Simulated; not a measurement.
**GeS: what the settings do to the optical spectrum**

Settings are changed, step by step, from a base run on GeS.

Calculated with an electronic-structure code; DFT, PBEsol, plane-wave PAW, default files, scalar-relativistic, independent-particle optical response without local fields.

## 1. The structure

Symmetry: Pnma, No. 62, orthorhombic system. The conventional cell has a = 10.481 Å, b = 3.646 Å, c = 4.299 Å, α = 90.00°, β = 90.00°, γ = 90.00°. Ge has 3 S at 2.44 to 2.45 Å nearest. Nearest to S lie 3 Ge at 2.44 to 2.45 Å. Farther neighbours and most contacts between anions are not listed.

Structure file:

```cif
data_structure
_symmetry_space_group_name_H-M 'P 1'
_symmetry_Int_Tables_number 1
_cell_length_a 10.4810
_cell_length_b 3.6460
_cell_length_c 4.2990
_cell_angle_alpha 90.000
_cell_angle_beta 90.000
_cell_angle_gamma 90.000
_cell_volume 164.28
loop_
_atom_site_label
_atom_site_type_symbol
_atom_site_fract_x
_atom_site_fract_y
_atom_site_fract_z
_atom_site_occupancy
Ge1 Ge 0.87790 0.75000 0.87230 1
Ge2 Ge 0.62210 0.25000 0.37230 1
Ge3 Ge 0.37790 0.75000 0.62770 1
Ge4 Ge 0.12210 0.25000 0.12770 1
S5 S 0.15050 0.75000 0.49770 1
S6 S 0.34950 0.25000 0.99770 1
S7 S 0.65050 0.75000 0.00230 1
S8 S 0.84950 0.25000 0.50230 1
```

## 2. Spectrum

With the density converged, the vertical transitions are summed over the zone.

File input.yaml:

```yaml
crystal:
  lattice:
    - [10.481, 0.0, 0.0]
    - [0.0, 3.646, 0.0]
    - [0.0, 0.0, 4.299]
  atoms:
    - { symbol: Ge, position: [0.8779, 0.75, 0.8723] }
    - { symbol: Ge, position: [0.6221, 0.25, 0.3723] }
    - { symbol: Ge, position: [0.3779, 0.75, 0.6277] }
    - { symbol: Ge, position: [0.1221, 0.25, 0.1277] }
    - { symbol: S, position: [0.1505, 0.75, 0.4977] }
    - { symbol: S, position: [0.3495, 0.25, 0.9977] }
    - { symbol: S, position: [0.6505, 0.75, 0.0023] }
    - { symbol: S, position: [0.8495, 0.25, 0.5023] }
kpoints:
  mp_grid: { grid: [3, 7, 6] }
scf:
  occupations: { method: fixed }
hamiltonian:
  xc: pbesol
  pseudopotentials: { kind: paw }
output:
  optics:
    e_range: [0, 14]
    de: 0.05
    sigma: 0.1
    nscf_kmesh: { grid: [2, 6, 6] }
    bands: { spectra_wanted_up_to: 14 }
```

Command:

```bash
dft run input.yaml --threads 4 --pin off --max-ram 8192MiB --backend cpu --events-out ev --progress --plain --runs-dir out
```

Numbers of over 12 decimals in the logs are rounded to 6 here.

Log:

```text
[...]
Crystal: 8 atoms, lattice volume = 164.281 Å³
Basis set: ecut = 420 eV, 3225 PW (Γ)
Bands: 48, of which v1, the nominal top of the filled ones, is band 40 counted from 1 (39 counted from 0)
[...]
Space group: Pnma (ITA 62), of the structure as read, at distance tolerance 5.5e-5 Å
k-points: 32 of 126
[...]
preconditioner: auto → Resta (q_TF=auto, 2.420 Å⁻¹)  ε∞=3.0  [insulator: Δε(μ)=0.977 eV  Ē_g=18.141 eV  n_scr=44 (ndim 8)  ℏωp=25.9 eV  f_vac=0.000  ε∞_Penn≈3.0]
[...]
SCF 1 converged in 9 iterations: F = -20555.980286 eV  dr2 = 5.91e-12
[...]
SCF converged after 9 iterations
Free energy (F): -20555.980286 eV
[...]
Fermi energy:    7.464202 eV
[...]
(head of the table of spectra)
# eps_inf(xx yy zz) = 15.263430 15.096863 14.387942
# eps_inf_bands = all
# eps_inf_summed_bands(xx yy zz) = 15.215792 15.050251 14.340604
# eps_inf_completed(xx yy zz) = 15.263430 15.096863 14.387942
# k_sum = mesh_cells
# eps2_relative_error = 0.0008
# eps_inf_relative_error = 0.0037
# f_sum_n_eff(xx yy zz) = 37.806597 37.943320 37.845003 of n_electrons = 80.000000
# f_sum_n_eff_momentum_only(xx yy zz) = 43.698300 43.891265 43.779798
# n_bands = 93
# n_bands_set_by = photon_energy
# valid_up_to_ev = 19.469253
# evaluated_top_ev = 47.000000
# all_electron_strengths = true
# band_completion = completed
# lanczos_steps = 7
# wanted_up_to_ev = 14.000000
# change_inside_cells = 0.0002 (estimated)
```

Elapsed: 2.2 min, on 4 threads of Intel Xeon at 2.50GHz (Skylake/Cascade Lake), shared host; peak memory 2.1 GiB.

This step gave:

| Item | Value |
| --- | --- |
| electronic dielectric constant ε∞, mean over x, y and z (by symmetry where fewer were run) | 14.92 |
| absorption onset, first axis (α over 10⁴ cm⁻¹, or the direct gap if that lies higher) | 1.454 eV |
| main peak of Im epsilon, first axis | 3.980 eV |
| photocurrent from vertical transitions in a film 500 nm thick on a perfect mirror (two passes), AM1.5G, no front reflection, all carriers collected | 30.47 mA/cm² |
| least direct gap on the mesh | 1.053 eV |
| bands summed | 93 |
| spectra valid up to | 19.47 eV |
| program's estimate of the k-sum error in Im epsilon | 0.08 % |
| electrons in the f-sum | 37.81 |

The Im ε has structure finer than the step of the table below, so its rows give means over 0.5 eV, whole bins alone (the curve runs from 0 to 14 eV). Peaks (eV: height): E ∥ x 2.25: 19.9, 4.00: 23.8; E ∥ y 2.60: 21.9, 4.15: 21.2; E ∥ z 3.85: 24.0.

Table of Im ε by photon energy; means over each step:

| photon energy (eV) | E ∥ x | E ∥ y | E ∥ z |
| --- | --- | --- | --- |
| 0.5 | 0 | 0 | 0 |
| 1.0 | 0.00124 | 5.8e-5 | 0.0785 |
| 1.5 | 3.24 | 0.678 | 2.99 |
| 2.0 | 15.1 | 7.69 | 8.34 |
| 2.5 | 16.7 | 18.9 | 12.1 |
| 3.0 | 13.5 | 20.4 | 15.8 |
| 3.5 | 13.5 | 18.3 | 19.6 |
| 4.0 | 21.2 | 20.1 | 23.1 |
| 4.5 | 15.1 | 19.0 | 18.2 |
| 5.0 | 13.8 | 13.5 | 11.5 |
| 5.5 | 12.4 | 12.6 | 10.2 |
| 6.0 | 8.43 | 9.82 | 7.42 |
| 6.5 | 5.71 | 5.76 | 5.71 |
| 7.0 | 4.51 | 4.50 | 4.56 |
| 7.5 | 4.19 | 3.62 | 3.31 |
| 8.0 | 3.57 | 3.21 | 2.91 |
| 8.5 | 3.06 | 2.65 | 2.93 |
| 9.0 | 2.88 | 2.51 | 3.18 |
| 9.5 | 3.07 | 2.28 | 3.04 |
| 10.0 | 2.97 | 1.98 | 2.25 |
| 10.5 | 2.12 | 1.90 | 2.44 |
| 11.0 | 1.61 | 1.68 | 2.34 |
| 11.5 | 1.39 | 1.32 | 1.93 |
| 12.0 | 1.19 | 1.02 | 1.43 |
| 12.5 | 0.965 | 0.878 | 1.07 |
| 13.0 | 0.746 | 0.700 | 0.857 |
| 13.5 | 0.639 | 0.574 | 0.725 |

## 3. Scissors of 0.4 eV

The gap is opened by hand; the transitions move up and the static response falls.

input.yaml: that of step 2 with these lines changed.

```diff
@@ -26,2 +26,3 @@
     sigma: 0.1
+    scissors: 0.4
     nscf_kmesh: { grid: [2, 6, 6] }
```

Log:

```text
[...]
Crystal: 8 atoms, lattice volume = 164.281 Å³
Basis set: ecut = 420 eV, 3225 PW (Γ)
Bands: 48, of which v1, the nominal top of the filled ones, is band 40 counted from 1 (39 counted from 0)
[...]
k-points: 32 of 126
[...]
SCF 1 converged in 9 iterations: F = -20555.980286 eV  dr2 = 5.91e-12
[...]
SCF converged after 9 iterations
Free energy (F): -20555.980286 eV
[...]
Fermi energy:    7.464202 eV
[...]
(head of the table of spectra)
# eps_inf(xx yy zz) = 13.691184 13.651352 12.988585
# eps_inf_bands = all
# eps_inf_summed_bands(xx yy zz) = 13.643888 13.605060 12.941593
# eps_inf_completed(xx yy zz) = 13.691184 13.651352 12.988585
# k_sum = mesh_cells
# eps2_relative_error = 0.0008
# eps_inf_relative_error = 0.0038
# f_sum_n_eff(xx yy zz) = 37.806597 37.943320 37.845003 of n_electrons = 80.000000
# f_sum_n_eff_momentum_only(xx yy zz) = 43.698300 43.891265 43.779798
# n_bands = 93
# n_bands_set_by = photon_energy
# valid_up_to_ev = 19.869253
# evaluated_top_ev = 47.400000
# all_electron_strengths = true
# band_completion = completed
# lanczos_steps = 6
# wanted_up_to_ev = 14.000000
# change_inside_cells = 0.0002 (estimated)
```

The job ended after 2 min (4 threads; peak memory 2 GiB; 7.5 min of CPU time).

Read-outs, printed or worked out from the files:

* electronic dielectric constant ε∞, mean over x, y and z (by symmetry where fewer were run): 13.44
* absorption onset, first axis (α over 10⁴ cm⁻¹, or the direct gap if that lies higher): 1.841 eV
* main peak of Im epsilon, first axis: 4.380 eV
* photocurrent from vertical transitions in a film 500 nm thick on a perfect mirror (two passes), AM1.5G, no front reflection, all carriers collected: 18.36 mA/cm²
* least direct gap on the mesh: 1.453 eV
* spectra valid up to: 19.87 eV

The Im ε, E ∥ x has structure finer than the step of the table below, so its rows give means over 0.5 eV, whole bins alone (the curve runs from 0 to 14 eV). Peaks (eV: height): base run 2.25: 19.9, 4.00: 23.8; scissors of 0.4 eV 2.65: 19.9, 4.40: 23.8.

The runs together, line E ∥ x. Table of Im ε, E ∥ x by photon energy; means over each step:

| photon energy (eV) | base run | scissors of 0.4 eV |
| --- | --- | --- |
| 1.0 | 0.00124 | 0 |
| 1.5 | 3.24 | 0.00557 |
| 2.0 | 15.1 | 5.90 |
| 2.5 | 16.7 | 16.2 |
| 3.0 | 13.5 | 16.0 |
| 3.5 | 13.5 | 13.0 |
| 4.0 | 21.2 | 14.8 |
| 4.5 | 15.1 | 20.7 |
| 5.0 | 13.8 | 14.7 |
| 5.5 | 12.4 | 13.5 |
| 6.0 | 8.43 | 11.8 |
| 6.5 | 5.71 | 7.79 |
| 7.0 | 4.51 | 5.31 |
| 7.5 | 4.19 | 4.43 |
| 8.0 | 3.57 | 4.06 |
| 8.5 | 3.06 | 3.48 |
| 9.0 | 2.88 | 3.00 |
| 9.5 | 3.07 | 2.88 |
| 10.0 | 2.97 | 3.13 |
| 10.5 | 2.12 | 2.80 |
| 11.0 | 1.61 | 2.00 |
| 11.5 | 1.39 | 1.54 |
| 12.0 | 1.19 | 1.35 |
| 12.5 | 0.965 | 1.16 |
| 13.0 | 0.746 | 0.913 |
| 13.5 | 0.639 | 0.712 |

ε∞ goes from 14.9 to 13.4, the least direct gap goes from 1.05 to 1.45 eV, the onset goes from 1.45 to 1.84 eV and the main peak goes from 3.98 to 4.38 eV, at about the same cost.

## 4. Scissors of 0.8 eV

input.yaml: that of step 3 with these lines changed.

```diff
@@ -26,3 +26,3 @@
     sigma: 0.1
-    scissors: 0.4
+    scissors: 0.8
     nscf_kmesh: { grid: [2, 6, 6] }
```

Log:

```text
[...]
Crystal: 8 atoms, lattice volume = 164.281 Å³
Basis set: ecut = 420 eV, 3225 PW (Γ)
Bands: 48, of which v1, the nominal top of the filled ones, is band 40 counted from 1 (39 counted from 0)
[...]
k-points: 32 of 126
[...]
SCF 1 converged in 9 iterations: F = -20555.980286 eV  dr2 = 5.91e-12
[...]
SCF converged after 9 iterations
Free energy (F): -20555.980286 eV
[...]
Fermi energy:    7.464202 eV
[...]
(head of the table of spectra)
# eps_inf(xx yy zz) = 12.470361 12.501110 11.887234
# eps_inf_bands = all
# eps_inf_summed_bands(xx yy zz) = 12.423367 12.455106 11.840539
# eps_inf_completed(xx yy zz) = 12.470361 12.501110 11.887234
# k_sum = mesh_cells
# eps2_relative_error = 0.0008
# eps_inf_relative_error = 0.0038
# f_sum_n_eff(xx yy zz) = 37.806597 37.943320 37.845003 of n_electrons = 80.000000
# f_sum_n_eff_momentum_only(xx yy zz) = 43.698300 43.891265 43.779798
# n_bands = 93
# n_bands_set_by = photon_energy
# valid_up_to_ev = 20.269253
# evaluated_top_ev = 47.800000
# all_electron_strengths = true
# band_completion = completed
# lanczos_steps = 6
# wanted_up_to_ev = 14.000000
# change_inside_cells = 0.0002 (estimated)
```

Elapsed: 1.9 min, on 4 threads; peak memory 2.1 GiB; 7.2 min of CPU time.

This step gave:

- electronic dielectric constant ε∞, mean over x, y and z (by symmetry where fewer were run): 12.29
- absorption onset, first axis (α over 10⁴ cm⁻¹, or the direct gap if that lies higher): 2.230 eV
- main peak of Im epsilon, first axis: 4.780 eV
- photocurrent from vertical transitions in a film 500 nm thick on a perfect mirror (two passes), AM1.5G, no front reflection, all carriers collected: 10.00 mA/cm²
- least direct gap on the mesh: 1.853 eV
- spectra valid up to: 20.27 eV

The Im ε, E ∥ x has structure finer than the step of the table below, so its rows give means over 0.5 eV, whole bins alone (the curve runs from 0 to 14 eV). Peaks (eV: height): base run 2.25: 19.9, 4.00: 23.8; scissors of 0.8 eV 3.05: 19.9, 4.80: 23.8.

The runs together, line E ∥ x. The Im ε, E ∥ x by photon energy; means over each step:

| photon energy (eV) | base run | scissors of 0.8 eV |
| --- | --- | --- |
| 1.0 | 0.00124 | 0 |
| 1.5 | 3.24 | 0 |
| 2.0 | 15.1 | 0.0534 |
| 2.5 | 16.7 | 8.58 |
| 3.0 | 13.5 | 16.9 |
| 3.5 | 13.5 | 15.3 |
| 4.0 | 21.2 | 12.8 |
| 4.5 | 15.1 | 16.8 |
| 5.0 | 13.8 | 19.2 |
| 5.5 | 12.4 | 14.5 |
| 6.0 | 8.43 | 13.2 |
| 6.5 | 5.71 | 11.0 |
| 7.0 | 4.51 | 7.23 |
| 7.5 | 4.19 | 4.99 |
| 8.0 | 3.57 | 4.39 |
| 8.5 | 3.06 | 3.93 |
| 9.0 | 2.88 | 3.38 |
| 9.5 | 3.07 | 2.96 |
| 10.0 | 2.97 | 2.90 |
| 10.5 | 2.12 | 3.18 |
| 11.0 | 1.61 | 2.60 |
| 11.5 | 1.39 | 1.88 |
| 12.0 | 1.19 | 1.49 |
| 12.5 | 0.965 | 1.31 |
| 13.0 | 0.746 | 1.11 |
| 13.5 | 0.639 | 0.864 |

ε∞ goes from 14.9 to 12.3, the least direct gap goes from 1.05 to 1.85 eV, the onset goes from 1.45 to 2.23 eV and the main peak goes from 3.98 to 4.78 eV, at about the same cost.

## 5. Scissors of 1.2 eV

input.yaml: that of step 4 with these lines changed.

```diff
@@ -26,3 +26,3 @@
     sigma: 0.1
-    scissors: 0.8
+    scissors: 1.2
     nscf_kmesh: { grid: [2, 6, 6] }
```

Log:

```text
[...]
Crystal: 8 atoms, lattice volume = 164.281 Å³
Basis set: ecut = 420 eV, 3225 PW (Γ)
Bands: 48, of which v1, the nominal top of the filled ones, is band 40 counted from 1 (39 counted from 0)
[...]
k-points: 32 of 126
[...]
SCF 1 converged in 9 iterations: F = -20555.980286 eV  dr2 = 5.91e-12
[...]
SCF converged after 9 iterations
Free energy (F): -20555.980286 eV
[...]
Fermi energy:    7.464202 eV
[...]
(head of the table of spectra)
# eps_inf(xx yy zz) = 11.487402 11.559184 10.991022
# eps_inf_bands = all
# eps_inf_summed_bands(xx yy zz) = 11.439717 11.512394 10.943511
# eps_inf_completed(xx yy zz) = 11.487402 11.559184 10.991022
# k_sum = mesh_cells
# eps2_relative_error = 0.0008
# eps_inf_relative_error = 0.0038
# f_sum_n_eff(xx yy zz) = 37.684733 37.816757 37.718725 of n_electrons = 80.000000
# f_sum_n_eff_momentum_only(xx yy zz) = 43.562530 43.748982 43.632330
# n_bands = 91
# n_bands_set_by = photon_energy
# valid_up_to_ev = 20.446754
# evaluated_top_ev = 47.600000
# all_electron_strengths = true
# band_completion = completed
# lanczos_steps = 6
# wanted_up_to_ev = 14.000000
# change_inside_cells = 0.0002 (estimated)
```

Run time: 2 min. Hardware: 4 threads; peak memory 2.1 GiB; 7.5 min of CPU time.

This step gave:

| Quantity | Value |
| --- | --- |
| electronic dielectric constant ε∞, mean over x, y and z (by symmetry where fewer were run) | 11.35 |
| absorption onset, first axis (α over 10⁴ cm⁻¹, or the direct gap if that lies higher) | 2.622 eV |
| main peak of Im epsilon, first axis | 5.180 eV |
| photocurrent from vertical transitions in a film 500 nm thick on a perfect mirror (two passes), AM1.5G, no front reflection, all carriers collected | 4.745 mA/cm² |
| least direct gap on the mesh | 2.253 eV |
| bands summed | 91 |
| spectra valid up to | 20.45 eV |
| electrons in the f-sum | 37.68 |

The Im ε, E ∥ x has structure finer than the step of the table below, so its rows give means over 0.5 eV, whole bins alone (the curve runs from 0 to 14 eV). Peaks (eV: height): base run 2.25: 19.9, 4.00: 23.8; scissors of 1.2 eV 3.45: 19.9, 5.20: 23.8.

The runs together, line E ∥ x. Im ε, E ∥ x against photon energy; means over each step:

| photon energy (eV) | base run | scissors of 1.2 eV |
| --- | --- | --- |
| 1.0 | 0.00124 | 0 |
| 1.5 | 3.24 | 0 |
| 2.0 | 15.1 | 3.1e-5 |
| 2.5 | 16.7 | 0.389 |
| 3.0 | 13.5 | 10.9 |
| 3.5 | 13.5 | 17.5 |
| 4.0 | 21.2 | 14.7 |
| 4.5 | 15.1 | 12.7 |
| 5.0 | 13.8 | 18.9 |
| 5.5 | 12.4 | 17.4 |
| 6.0 | 8.43 | 14.4 |
| 6.5 | 5.71 | 13.0 |
| 7.0 | 4.51 | 10.0 |
| 7.5 | 4.19 | 6.71 |
| 8.0 | 3.57 | 4.77 |
| 8.5 | 3.06 | 4.35 |
| 9.0 | 2.88 | 3.79 |
| 9.5 | 3.07 | 3.27 |
| 10.0 | 2.97 | 2.93 |
| 10.5 | 2.12 | 2.96 |
| 11.0 | 1.61 | 3.16 |
| 11.5 | 1.39 | 2.41 |
| 12.0 | 1.19 | 1.78 |
| 12.5 | 0.965 | 1.45 |
| 13.0 | 0.746 | 1.27 |
| 13.5 | 0.639 | 1.06 |

ε∞ goes from 14.9 to 11.3, the least direct gap goes from 1.05 to 2.25 eV, the onset goes from 1.45 to 2.62 eV and the main peak goes from 3.98 to 5.18 eV, at about the same cost.

## 6. Scissors of 1.6 eV

A scissors shift moves all empty bands up rigidly, as a cheap stand-in for the quasiparticle correction.

input.yaml: that of step 5 with these lines changed.

```diff
@@ -26,3 +26,3 @@
     sigma: 0.1
-    scissors: 1.2
+    scissors: 1.6
     nscf_kmesh: { grid: [2, 6, 6] }
```

Log:

```text
[...]
Crystal: 8 atoms, lattice volume = 164.281 Å³
Basis set: ecut = 420 eV, 3225 PW (Γ)
Bands: 48, of which v1, the nominal top of the filled ones, is band 40 counted from 1 (39 counted from 0)
[...]
k-points: 32 of 126
[...]
SCF 1 converged in 9 iterations: F = -20555.980286 eV  dr2 = 5.91e-12
[...]
SCF converged after 9 iterations
Free energy (F): -20555.980286 eV
[...]
Fermi energy:    7.464202 eV
[...]
(head of the table of spectra)
# eps_inf(xx yy zz) = 10.674814 10.770928 10.243774
# eps_inf_bands = all
# eps_inf_summed_bands(xx yy zz) = 10.626262 10.723219 10.195429
# eps_inf_completed(xx yy zz) = 10.674814 10.770928 10.243774
# k_sum = mesh_cells
# eps2_relative_error = 0.0008
# eps_inf_relative_error = 0.0039
# f_sum_n_eff(xx yy zz) = 37.554420 37.687812 37.587978 of n_electrons = 80.000000
# f_sum_n_eff_momentum_only(xx yy zz) = 43.406944 43.597529 43.468469
# n_bands = 89
# n_bands_set_by = photon_energy
# valid_up_to_ev = 20.257386
# evaluated_top_ev = 47.650000
# all_electron_strengths = true
# band_completion = completed
# lanczos_steps = 6
# wanted_up_to_ev = 14.000000
# change_inside_cells = 0.0001 (estimated)
```

Wall time 1.9 min (4 threads); peak memory 2 GiB; 7.1 min of CPU time.

This step gave:

| Property | Result |
| --- | --- |
| electronic dielectric constant ε∞, mean over x, y and z (by symmetry where fewer were run) | 10.56 |
| absorption onset, first axis (α over 10⁴ cm⁻¹, or the direct gap if that lies higher) | 3.016 eV |
| main peak of Im epsilon, first axis | 5.580 eV |
| photocurrent from vertical transitions in a film 500 nm thick on a perfect mirror (two passes), AM1.5G, no front reflection, all carriers collected | 1.760 mA/cm² |
| least direct gap on the mesh | 2.653 eV |
| bands summed | 89 |
| spectra valid up to | 20.26 eV |
| electrons in the f-sum | 37.55 |

The Im ε, E ∥ x has structure finer than the step of the table below, so its rows give means over 0.5 eV, whole bins alone (the curve runs from 0 to 14 eV). Peaks (eV: height): base run 2.25: 19.9, 4.00: 23.8; scissors of 1.6 eV 3.85: 19.9, 5.60: 23.8.

The runs together, line E ∥ x. Table of Im ε, E ∥ x by photon energy; means over each step:

| photon energy (eV) | base run | scissors of 1.6 eV |
| --- | --- | --- |
| 1.0 | 0.00124 | 0 |
| 1.5 | 3.24 | 0 |
| 2.0 | 15.1 | 0 |
| 2.5 | 16.7 | 2.6e-4 |
| 3.0 | 13.5 | 1.38 |
| 3.5 | 13.5 | 13.1 |
| 4.0 | 21.2 | 17.5 |
| 4.5 | 15.1 | 14.1 |
| 5.0 | 13.8 | 12.9 |
| 5.5 | 12.4 | 20.5 |
| 6.0 | 8.43 | 16.0 |
| 6.5 | 5.71 | 14.1 |
| 7.0 | 4.51 | 12.8 |
| 7.5 | 4.19 | 9.17 |
| 8.0 | 3.57 | 6.20 |
| 8.5 | 3.06 | 4.62 |
| 9.0 | 2.88 | 4.29 |
| 9.5 | 3.07 | 3.67 |
| 10.0 | 2.97 | 3.16 |
| 10.5 | 2.12 | 2.90 |
| 11.0 | 1.61 | 3.02 |
| 11.5 | 1.39 | 3.09 |
| 12.0 | 1.19 | 2.25 |
| 12.5 | 0.965 | 1.69 |
| 13.0 | 0.746 | 1.42 |
| 13.5 | 0.639 | 1.23 |

ε∞ goes from 14.9 to 10.6, the least direct gap goes from 1.05 to 2.65 eV, the onset goes from 1.45 to 3.02 eV and the main peak goes from 3.98 to 5.58 eV, at about the same cost.

(Continued in part 2 of 2.)

[Logs are printed without paths, hosts, clocks, repeated set-up lines and the standing remarks that a program may print on its own settings, such as how far it seeks lower states.]

[Hosts, paths, dates, database ids (printed as entryN), source tags and the programs' standing remarks are cut or masked in the printed files.]
